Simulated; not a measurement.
# TmCu (Pm-3m): the cell at rest, part 2 of 2

Task: relax TmCu (Pm-3m) tightly.

DFT LDA, scalar-relativistic, plane waves, PAW.

So far. Step 5 (The orders compared): The start carried on is the antiferromagnetic, q = (0, 0, 0.5) one. Step 6 (A coarse first look): The coarse mesh shows no gap and a pressure of -2.8 GPa.

In doubt: a part-filled 4f shell, where there is one, can sit in one of many states, so energies may not be the lowest and differences between runs may mislead; derivatives with an open 4f shell can jump between states, which bears on forces and vibrations.

### Step 7. Bringing the structure to rest

Harmonic phonons are second derivatives at a point where the forces vanish, and they are wanted at zero stress, so atoms and cell are relaxed first.

input.yaml

```yaml
crystal:
  lattice:
    - [3.38448683, 0.0, 0.0]
    - [0.0, 3.38448683, 0.0]
    - [0.0, 0.0, 6.76897366]
  atoms:
    - { symbol: Tm, position: [0.5, 0.5, 0.25], spin: 1.43 }
    - { symbol: Tm, position: [0.5, 0.5, 0.75], spin: -1.43 }
    - { symbol: Cu, position: [0.0, 0.0, 0.0] }
    - { symbol: Cu, position: [0.0, 0.0, 0.5] }
kpoints:
  mp_grid: { grid: [12, 12, 6] }
hamiltonian:
  xc: lda
scf:
  occupations: { method: gaussian, width: 0.1 }
output:
  forces: true
  stress: true
  eigenvalues: true
  populations: true
  write_density: true
  write_potential: true
  elf: true
  volumetric_format: npy
magnetization:
  spin_polarized: true
relax:
  adjacent_minimum: "off"
  f_tol: 0.005
  max_steps: 80
  cell: { stress_tol: 0.05 }
```

Started as:

```console
> dft run input.yaml --threads 4 --pin off --max-ram 14336MiB --backend cpu --events-out ev --progress --plain --runs-dir out
```

Numbers of over 12 decimals in the logs are rounded to 6 here.

The log of the run:

```text
Warning: where an SCF of this run starts from atoms to list the orders of its open shells, Tm (site 0, from 0) starts with 1.50 μB on its 4f shell, in the place of the 1.43 μB that the deck gives it: an open f shell starts with all that it can hold by Hund's first rule. To start from spheres of the given moment, type scf.initial_density.shell_occupations: []
[...]
Crystal: 4 atoms, lattice volume = 77.537 Å³
Basis set: ecut = 420 eV, 1495 PW (Γ)
Bands: 53, of which v1, the nominal top of the filled ones, is band 42 counted from 1 (41 counted from 0)
Symmetry: 16 space group operations
[...]
k-points: 112 of 864
[...]
Starting moments: Σ|m| = 2.86 μB on 2 of 4 sites
[...]
SCF iter   1: F=—  HF=-38480.931178 eV  |F-HF|=—  |Δ(HF+E_count)|=         —  Δρ=1.49e-1 (↑1.49e-1 ↓1.49e-1)  dr2=4.93e1  dr2_m=8.64e-2  M=0.000 μB ∫|m|=2.747 μB  β_m=0.30  ethr=3.10e-3  ⟨swp⟩=5.7  Hψ=24148  notcnv=0  defer=41
[...]
SCF iter  17: F=-38476.594940 eV  HF=-38476.594940 eV  |F-HF|=1.56e-8  |Δ(HF+E_count)|=   6.80e-9  Δρ=3.67e-6 (↑3.67e-6 ↓3.67e-6)  dr2=8.10e-9  dr2_m=4.80e-9  M=0.000 μB ∫|m|=2.673 μB  ethr=1.72e-11  ⟨swp⟩=15.9  Hψ=54356  notcnv=0
SCF 1 converged in 17 iterations: F = -38476.594940 eV  dr2 = 8.10e-9
[...]
relax step   1: F+E_penalty+E_count = -38476.59494042 eV  Δ(F+E_penalty+E_count) = +0.000e0 eV  max|allowed force component| = 2.524e-29 eV/Å  Δτ_max = 0.0000 Å  P = -2.882 GPa  Ω = 77.537 Å³  (17 SCF iters, dr2 threshold 1.00e-7 eV, accepted)
Crystal: 4 atoms, lattice volume = 72.435 Å³
Basis set: ecut = 420 eV, 1447 PW (Γ)
[...]
Starting moments: Σ|m| = 2.86 μB on 2 of 4 sites; this step starts from the density that it was given
[...]
iter 1 solved again at ethr=4.88e-4 eV; its pass at ethr=3.10e-3 eV (dr2=4.10e-1 eV) is discarded
[...]
SCF iter  11: F=-38476.619384 eV  HF=-38476.619384 eV  |F-HF|=1.91e-7  |Δ(HF+E_count)|=   1.31e-7  Δρ=1.10e-5 (↑1.10e-5 ↓1.10e-5)  dr2=1.08e-7  dr2_m=3.26e-8  M=0.000 μB ∫|m|=2.678 μB  ethr=1.71e-10  ⟨swp⟩=15.0  Hψ=61011  notcnv=0
SCF 2 converged in 11 iterations: F = -38476.619384 eV  dr2 = 1.08e-7
relax step   2: F+E_penalty+E_count = -38476.61938371 eV  Δ(F+E_penalty+E_count) = -2.444e-2 eV  max|allowed force component| = 5.157e-29 eV/Å  Δτ_max = 0.0000 Å  P = +1.773 GPa  Ω = 72.435 Å³  energy of the carried Pulay correction = +2.049e-3 eV  (11 SCF iters, dr2 threshold 4.00e-7 eV, accepted)
Crystal: 4 atoms, lattice volume = 74.295 Å³
[...]
SCF iter  11: F=-38476.627907 eV  HF=-38476.627907 eV  |F-HF|=2.09e-7  |Δ(HF+E_count)|=   3.13e-8  Δρ=1.40e-5 (↑1.40e-5 ↓1.40e-5)  dr2=2.10e-7  dr2_m=6.45e-8  M=0.000 μB ∫|m|=2.678 μB  ethr=7.75e-11  ⟨swp⟩=10.2  Hψ=54478  notcnv=0
SCF 3 converged in 11 iterations: F = -38476.627907 eV  dr2 = 2.10e-7
relax step   3: F+E_penalty+E_count = -38476.62790676 eV  Δ(F+E_penalty+E_count) = -8.523e-3 eV  max|allowed force component| = 4.713e-29 eV/Å  Δτ_max = 0.0000 Å  P = -0.133 GPa  Ω = 74.295 Å³  energy of the carried Pulay correction = +1.286e-3 eV  (11 SCF iters, dr2 threshold 4.00e-7 eV, accepted)
[...]
relax step   4: F+E_penalty+E_count = -38476.62802463 eV  Δ(F+E_penalty+E_count) = -1.179e-4 eV  max|allowed force component| = 5.111e-29 eV/Å  Δτ_max = 0.0000 Å  P = -0.005 GPa  Ω = 74.163 Å³  energy of the carried Pulay correction = +1.340e-3 eV  (10 SCF iters, dr2 threshold 5.38e-8 eV, accepted)
[...]
the translation (0, 0, 0.5) carries every atom to within crystal.symmetry.tolerance of an atom of its element with the starting moment reversed, but both spin channels are solved: the dense FFT box has an odd point count along it
[...]
SCF iter  15: F=-38476.626786 eV  HF=-38476.626786 eV  |F-HF|=2.18e-11  |Δ(HF+E_count)|=  7.28e-12  Δρ=1.31e-7 (↑1.99e-8 ↓1.31e-7)  dr2=1.12e-11  dr2_m=2.69e-12  M=0.000 μB ∫|m|=2.678 μB  ethr=1.00e-12  ⟨swp⟩=6.1  Hψ=66798  notcnv=0
SCF 5 converged in 15 iterations: F = -38476.626786 eV  dr2 = 1.12e-11
relax step   5: F+E_penalty+E_count = -38476.62678594 eV  Δ(F+E_penalty+E_count) = +1.239e-3 eV  max|allowed force component| = 1.946e-7 eV/Å  Δτ_max = 0.0000 Å  P = -0.013 GPa  Ω = 74.163 Å³  stress off target by 2.06e-2 GPa  SCF on the basis re-selected at this cell (its energy is not comparable with the rows above)  (15 SCF iters)
basis re-selected at this cell: Δ(F+E_penalty+E_count) = +1.239e-3 eV, ΔP = -0.008 GPa vs the last step (what re-selecting the basis moved, of the pressure what is left beyond the Pulay correction that the steps carried, after the strain that the cell walked since its last selection, with what the two solves' SCF thresholds leave and, on support functions, any second-order correction that the steps lacked; it is no measure of the basis error at this ecutwfc). The dense FFT grid was sized anew with the basis: this SCF ran on 24×24×45 points, the steps before it on 24×24×48, so part of this shift can come from that change (see relax.cell in the input reference). [rest of the remark cut]
SCF converged after 15 iterations
Magnetization: 0.0000 μB (42.0000 up, 42.0000 down)
Absolute magnetization: 2.6793 μB (∫|ρ↑−ρ↓|, with the PAW one-centre terms)
[...]
Per-site moments (μB) at R_I (Å): [(1.312187, 1.191265), (-1.312186, 1.191265), (-2.9126227345369357e-9, 1.191265), (-2.9126225992071294e-9, 1.191265)]
Free energy (F): -38476.626786 eV
[...]
Internal energy: -38476.510742 eV  (E = F + TS)
E sigma→0 (E₀):  -38476.568764 eV
Entropy (-TS):   -0.116044 eV (-29.011 meV/atom)
Fermi energy:    15.260070 eV
[...]
--- Stress (GPa, compression-positive) ---
       -0.020598       0.000000       0.000000
        0.000000      -0.020598       0.000000
        0.000000       0.000000       0.000702
  P = ⅓ Tr σ = -0.0135 GPa (-0.135 kbar)
--- Band table (eV; the first three rows and the last of 224) ---
  k-point 0 ↑: bands = [... 38 lower, 15.1408, 15.1408, 15.1817, 15.2224, 15.2224, 16.6235, 16.7018, 16.7067, ... 7 higher]
  k-point 1 ↑: bands = [... 38 lower, 15.1379, 15.1379, 15.1814, 15.2208, 15.2208, 16.6272, 16.6911, 16.7048, ... 7 higher]
  k-point 2 ↑: bands = [... 38 lower, 15.1321, 15.1807, 15.2179, 15.2179, 15.2401, 16.5348, 16.6352, 16.7003, ... 7 higher]
  k-point 111 ↓: bands = [... 38 lower, 15.0825, 15.0825, 15.1063, 15.1169, 15.1169, 15.2916, 15.5153, 15.5153, ... 7 higher]
--- Relaxed structure (4 steps of the walk, 4 accepted, 1 SCFs on fresh bases) ---
  F+E_penalty+E_count = -38476.62678594 eV   max|allowed force component| = 1.946e-7 eV/Å   (the final SCF, on the basis selected at the relaxed cell)
  cell:  # Å, volume = 74.1629 Å³
    - [3.330450, 0, 0.0]
    - [0, 3.330450, 0.0]
    - [0.0, 0.0, 6.686226]
  atoms:
    - { symbol: Tm, position: [0.500000, 0.500000, 0.250000] }
    - { symbol: Tm, position: [0.500000, 0.500000, 0.75] }
    - { symbol: Cu, position: [0, 0.0, 0.0] }
    - { symbol: Cu, position: [0, 0.0, 0.5] }
--- Löwdin populations: 4 sites ---
  site symbol       q [e]    m [muB]
     0     Tm     23.5223     1.2569
     1     Tm     23.5223    -1.2569
     2     Cu     18.3948     0.0000
     3     Cu     18.3948     0.0000
  spilling = 0.001974 (of n_electrons = 84.000000)
```

Elapsed: 2.9 min, on 4 threads of Arm Neoverse N1, shared host; peak memory 0.91 GiB; 11 min of CPU time.

Relaxation path:

```tsv
step	energy less that of the first step (eV)	largest force component (eV/Å)	pressure (GPa)	volume (Å³)
1	0.0000	0.0000	-2.88	77.54
2	-0.0244	0.0000	1.77	72.44
3	-0.0330	0.0000	-0.13	74.30
4	-0.0331	0.0000	-0.01	74.16
5*	-0.0318	0.0000	-0.01	74.16
```

Relaxation steps marked * repeat the geometry before them on a plane-wave basis chosen anew for their cell, so energy and pressure can jump there.

Forces are held to the 16 operations that the run works with; a distortion that breaks them can't arise in this run.

```tsv
cell as run	before	after	change
a (Å)	3.384	3.330	-1.6 %
b (Å)	3.384	3.330	-1.6 %
c (Å)	6.769	6.686	-1.2 %
volume (Å³/atom)	19.38	18.54	-4.4 %
```

The relaxed structure:

```xyz
4
Lattice="3.3305 0.0000 0.0000 0.0000 3.3305 0.0000 0.0000 0.0000 6.6862" Properties=species:S:1:pos:R:3 pbc="T T T"
Tm    1.6652    1.6652    1.6716
Tm    1.6652    1.6652    5.0147
Cu    0.0000    0.0000    0.0000
Cu    0.0000    0.0000    3.3431
```

This step gave:

- absolute magnetization: 2.679 μB
- site moments: 1.312, -1.312, -2.91e-9, -2.91e-9 μB
- pressure: -0.01350 GPa
- volume per atom: 18.54 Å³

Spin density in the ac plane at fractional y = 0.000, with atoms of Cu within 0.2 Å of it.

Values in units of 1e-3 e/Å³, 24 rows by 14 columns, each cell a mean:
```
 5.1  2.8  0.6  0.1  0.2  0.3  0.4  0.4  0.4  0.3  0.2  0.2  0.8  3.2
 0.1 -0.5 -0.6 -0.1  0.4  0.6  0.7  0.7  0.7  0.6  0.3 -0.2 -0.7 -0.4
-2.7 -2.0 -0.9  0.1  0.7  0.9  1.0  1.0  1.0  0.9  0.6  0.0 -1.1 -2.2
-0.6 -0.2  0.4  0.9  1.2  1.2  1.1  1.1  1.1  1.2  1.2  0.8  0.3 -0.3
 1.4  1.4  1.6  1.7  1.6  1.2  0.5  0.1  0.6  1.3  1.7  1.7  1.6  1.3
 2.1  2.1  2.1  2.1  1.9  1.0 -0.6 -1.7 -0.3  1.3  2.0  2.1  2.1  2.1
 1.8  1.8  1.9  1.9  1.7  1.1  0.1 -0.6  0.3  1.3  1.8  1.9  1.9  1.7
 0.0  0.3  0.8  1.1  1.3  1.2  1.0  0.9  1.0  1.2  1.3  1.1  0.7  0.2
-2.3 -1.7 -0.6  0.3  0.8  1.0  1.1  1.1  1.1  1.0  0.8  0.2 -0.8 -1.8
-1.5 -1.5 -1.0 -0.2  0.5  0.7  0.8  0.8  0.8  0.7  0.4 -0.3 -1.1 -1.5
 4.2  2.2  0.4  0.1  0.3  0.4  0.5  0.5  0.5  0.4  0.2  0.1  0.5  2.5
 1.8  1.0  0.3  0.1  0.1  0.1  0.1  0.1  0.1  0.1  0.1  0.1  0.3  1.2
-5.1 -2.8 -0.6 -0.1 -0.2 -0.3 -0.4 -0.4 -0.4 -0.3 -0.2 -0.2 -0.8 -3.2
-0.1  0.5  0.6  0.1 -0.4 -0.6 -0.7 -0.7 -0.7 -0.6 -0.3  0.2  0.7  0.4
 2.7  2.0  0.9 -0.1 -0.7 -0.9 -1.0 -1.0 -1.0 -0.9 -0.6  0.0  1.1  2.2
 0.6  0.2 -0.4 -0.9 -1.2 -1.2 -1.1 -1.1 -1.1 -1.2 -1.2 -0.8 -0.3  0.3
-1.4 -1.4 -1.6 -1.7 -1.6 -1.2 -0.5 -0.1 -0.6 -1.3 -1.7 -1.7 -1.6 -1.3
-2.1 -2.1 -2.1 -2.1 -1.9 -1.0  0.6  1.7  0.3 -1.3 -2.0 -2.1 -2.1 -2.1
-1.8 -1.8 -1.9 -1.9 -1.7 -1.1 -0.1  0.6 -0.3 -1.3 -1.8 -1.9 -1.9 -1.7
 0.0 -0.3 -0.8 -1.1 -1.3 -1.2 -1.0 -0.9 -1.0 -1.2 -1.3 -1.1 -0.7 -0.2
 2.3  1.7  0.6 -0.3 -0.8 -1.0 -1.1 -1.1 -1.1 -1.0 -0.8 -0.2  0.8  1.8
 1.5  1.5  1.0  0.2 -0.5 -0.7 -0.8 -0.8 -0.8 -0.7 -0.4  0.3  1.1  1.5
-4.2 -2.2 -0.4 -0.1 -0.3 -0.4 -0.5 -0.5 -0.5 -0.4 -0.2 -0.1 -0.5 -2.5
-1.8 -1.0 -0.3 -0.1 -0.1 -0.1 -0.1 -0.1 -0.1 -0.1 -0.1 -0.1 -0.3 -1.2
```
Columns run along a (3.3 Å), rows up along c (6.7 Å). Atoms in or near the plane, at fractional coordinates: Cu at (0.00, 0.00), Cu at (0.00, 0.50).

Valence density in the ac plane at fractional y = 0.000, with atoms of Cu within 0.2 Å of it. It is the smooth field of the valence electrons, not physical close to the nuclei.

Ten steps, logarithmic in the rise over the least value, from '0' (0 e/Å³) to '9' (63 e/Å³), each cell a mean:
```
88631000000001368
55321000000001235
22100000000000012
00000000000000000
00000000000000000
00000000000000000
00000000000000000
00000000000000000
11100000000000011
44310000000000134
87531000000001357
99742000000002479
88631000000001368
55321000000001235
22100000000000012
00000000000000000
00000000000000000
00000000000000000
00000000000000000
00000000000000000
11100000000000011
44310000000000134
87531000000001357
99742000000002479
```
Columns run along a (3.3 Å), rows up along c (6.7 Å). Atoms in or near the plane, at fractional coordinates: Cu at (0.00, 0.00), Cu at (0.00, 0.50).

ELF in the ac plane at fractional y = 0.000, with atoms of Cu within 0.2 Å of it. It is the smooth field of the valence electrons, not physical close to the nuclei.

Values, 24 rows by 14 columns, each cell a mean:
```
0.74 0.57 0.32 0.21 0.20 0.29 0.38 0.40 0.37 0.27 0.20 0.22 0.35 0.61
0.37 0.30 0.23 0.20 0.24 0.32 0.37 0.38 0.37 0.31 0.22 0.20 0.23 0.31
0.20 0.20 0.21 0.24 0.30 0.33 0.31 0.30 0.31 0.33 0.29 0.23 0.20 0.20
0.22 0.24 0.27 0.31 0.32 0.26 0.20 0.18 0.20 0.27 0.32 0.31 0.26 0.23
0.33 0.34 0.35 0.33 0.26 0.17 0.12 0.10 0.12 0.19 0.28 0.34 0.35 0.34
0.40 0.40 0.38 0.32 0.22 0.13 0.08 0.07 0.08 0.14 0.24 0.33 0.38 0.40
0.37 0.37 0.37 0.33 0.24 0.15 0.10 0.08 0.10 0.16 0.26 0.34 0.37 0.37
0.25 0.26 0.30 0.33 0.30 0.23 0.17 0.15 0.18 0.25 0.31 0.32 0.29 0.26
0.19 0.20 0.22 0.26 0.31 0.31 0.28 0.26 0.28 0.32 0.30 0.25 0.21 0.20
0.28 0.25 0.21 0.21 0.25 0.33 0.36 0.36 0.36 0.32 0.24 0.21 0.21 0.25
0.65 0.49 0.29 0.21 0.21 0.30 0.38 0.40 0.37 0.27 0.20 0.21 0.31 0.53
0.89 0.71 0.38 0.22 0.19 0.28 0.37 0.40 0.36 0.25 0.19 0.23 0.42 0.77
0.74 0.57 0.32 0.21 0.20 0.29 0.38 0.40 0.37 0.27 0.20 0.22 0.35 0.61
0.37 0.30 0.23 0.20 0.24 0.32 0.37 0.38 0.37 0.31 0.22 0.20 0.23 0.31
0.20 0.20 0.21 0.24 0.30 0.33 0.31 0.30 0.31 0.33 0.29 0.23 0.20 0.20
0.22 0.24 0.27 0.31 0.32 0.26 0.20 0.18 0.20 0.27 0.32 0.31 0.26 0.23
0.33 0.34 0.35 0.33 0.26 0.17 0.12 0.10 0.12 0.19 0.28 0.34 0.35 0.34
0.40 0.40 0.38 0.32 0.22 0.13 0.08 0.07 0.08 0.14 0.24 0.33 0.38 0.40
0.37 0.37 0.37 0.33 0.24 0.15 0.10 0.08 0.10 0.16 0.26 0.34 0.37 0.37
0.25 0.26 0.30 0.33 0.30 0.23 0.17 0.15 0.18 0.25 0.31 0.32 0.29 0.26
0.19 0.20 0.22 0.26 0.31 0.31 0.28 0.26 0.28 0.32 0.30 0.25 0.21 0.20
0.28 0.25 0.21 0.21 0.25 0.33 0.36 0.36 0.36 0.32 0.24 0.21 0.21 0.25
0.65 0.50 0.29 0.21 0.21 0.30 0.38 0.40 0.37 0.27 0.20 0.21 0.31 0.53
0.89 0.71 0.38 0.22 0.19 0.28 0.37 0.40 0.36 0.25 0.19 0.23 0.42 0.77
```
Columns run along a (3.3 Å), rows up along c (6.7 Å). Atoms in or near the plane, at fractional coordinates: Cu at (0.00, 0.00), Cu at (0.00, 0.50).

In this step the volume went from 19.38 to 18.54 Å³/atom.

### Step 8. Tight relaxation

Phonons need a cell at rest on their own settings, so the relaxation is repeated with tight tolerances on forces and stress on the k mesh and occupations of the first response run.

input.yaml

```yaml
crystal:
  lattice:
    - [3.3304500828, 0.0, 0.0]
    - [0.0, 3.3304500828, 0.0]
    - [0.0, 0.0, 6.6862257415]
  atoms:
    - { symbol: Tm, position: [0.5, 0.5, 0.25], spin: 1.44 }
    - { symbol: Tm, position: [0.5, 0.5, 0.75], spin: -1.44 }
    - { symbol: Cu, position: [0.0, 0.0, 0.0] }
    - { symbol: Cu, position: [0.0, 0.0, 0.5] }
kpoints:
  mp_grid: { grid: [12, 12, 6] }
hamiltonian:
  xc: lda
scf:
  occupations: { method: gaussian, width: 0.15 }
output:
  forces: true
  stress: true
  eigenvalues: true
  populations: true
magnetization:
  spin_polarized: true
relax:
  adjacent_minimum: "off"
  f_tol: 0.001
  max_steps: 60
  cell: { stress_tol: 0.01 }
```

The log of the run:

```text
[...]
Crystal: 4 atoms, lattice volume = 74.163 Å³
Basis set: ecut = 420 eV, 1447 PW (Γ)
Bands: 53, of which v1, the nominal top of the filled ones, is band 42 counted from 1 (41 counted from 0)
Symmetry: 16 space group operations
[...]
k-points: 112 of 864
[...]
- { symbol: Tm, position: [0.500000, 0.500000, 0.750000] }
    - { symbol: Cu, position: [0, 0, 9.374374390982537e-7] }
    - { symbol: Cu, position: [0, 0, 0.499999] }
--- Löwdin populations: 4 sites ---
  site symbol       q [e]    m [muB]
     0     Tm     23.5210     1.2648
     1     Tm     23.5210    -1.2648
     2     Cu     18.3965     0.0000
     3     Cu     18.3965     0.0000
  spilling = 0.001965 (of n_electrons = 84.000000)
[key lines of the parts left out:]
SCF converged after 14 iterations
Magnetization: 0.0000 μB (42.0000 up, 42.0000 down)
Free energy (F): -38476.699316 eV
Fermi energy:    15.229660 eV
P = ⅓ Tr σ = 0.0003 GPa (0.003 kbar)
```

Wall time 3.5 min (4 threads); peak memory 0.95 GiB.

Little changed from the start: no atom moved by 0.005 Å and no cell edge by 0.1 %.

Numbers from this step:

```yaml
absolute_magnetization: 2.670 μB
site_moments: 1.314, -1.314, -2.76e-8, -2.76e-8 μB
pressure: 2.57e-4 GPa
volume_per_atom: 18.58 Å³
```

The largest force component left is 0.015 meV/Å and the pressure is 0.000 GPa, within the tolerances set. The cell now holds 18.58 Å³/atom. Within 0.01 Å the structure now has space group P4/mmm, not the Pm-3m of the start.

### Step 9. What came out

| Quantity | Value |
| --- | --- |
| space group after relaxation (within 0.01 Å) | P4/mmm |
| lattice constant a | 3.333 Å |
| lattice constant b | 3.333 Å |
| lattice constant c | 3.345 Å |
| volume per atom | 18.6 Å³ |

The largest force component left is 0.015 meV/Å and the pressure is 0.000 GPa, within the tolerances set. The cell now holds 18.58 Å³/atom. Within 0.01 Å the structure now has space group P4/mmm, not the Pm-3m of the start. The relaxation keeps the symmetry of its start, so it says nothing on stability against lower symmetry. The magnetic order is imposed (antiferromagnetic, q = (0, 0, 0.5), in the reciprocal basis of the primitive cell) and the runs use its cell of 4 atoms, a multiple of the chemical cell, so that Γ here also holds zone-boundary modes of the chemical cell; it can lower the symmetry of the database entry. The magnetic state is the one that the run reached from its starting moments; a lower one was not ruled out. The 4f shell is treated without a U, so valence and screening may be off. Spin-orbit coupling is left out, which can matter for the heavy elements here.

[Logs are printed without paths, hosts, clocks, repeated set-up lines and the standing remarks that a program may print on its own settings, such as how far it seeks lower states.]

[Hosts, paths, dates, database ids (printed as entryN), source tags and the programs' standing remarks are cut or masked in the printed files.]
